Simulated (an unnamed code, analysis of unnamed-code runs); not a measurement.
## LaScO3 (Pnma), V_O hop (3.0 Å): barriers by charge state

The cell holds 39 atoms: 8 La, 8 Sc and 23 O. Its edges and angles: a = 9.939 Å, b = 8.156 Å, c = 10.018 Å, α = 65.4°, β = 48.2°, γ = 66.4°. It derives from LaScO3 (space group Pnma). Nearest the centre at fractional (0.441, 0.258, 0.657): O34 at 1.43 Å, Sc11 at 1.53 Å, La2 at 2.20 Å, O24 at 2.53 Å, O32 at 2.64 Å, O18 at 2.83 Å, Sc10 at 3.08 Å, La6 at 3.12 Å.

```yaml
method: plane-wave PAW DFT, PBE; nudged elastic band between two relaxed defect structures (and 2 further levels or steps)
program: the unnamed code and analysis of the unnamed code runs 0.2.0
settings_of_one_run: cutoff 420 eV, 1×1×1 k-mesh, hop length ideal 3.0469 Å, images 5, climbing True, optimiser quadratic models, initial path linear, NEB f tol 0.03 eV/Å
cost: 2 runs, 20 min in all on 4 threads of Arm Neoverse N1, shared host (the runs of this entry)
notes: One k-point samples the zone, so gaps and level spacings can miss the band edges. The program’s warnings: symmetry auto disabled. What this leaves open: sampling at the zone centre alone can move energies of charged and open-shell states by tenths of an eV or more in cells of this size; periodic copies of the defect are only 8.2 Å apart; spin–orbit coupling, which can matter with heavy atoms, is left out.
barrier_at_charge_plus_2: 1.03 eV
barrier_at_charge_0: 1.79 eV
```

The barrier is lowest at charge +2 (1.03 eV) and highest at 0 (1.79 eV). No image-charge correction is applied.

[Logs are printed without paths, hosts, clocks, repeated set-up lines and the standing remarks that a program may print on its own settings, such as how far it seeks lower states.]

[Hosts, paths, dates, database ids (printed as entryN), source tags and the programs' standing remarks are cut or masked in the printed files.]
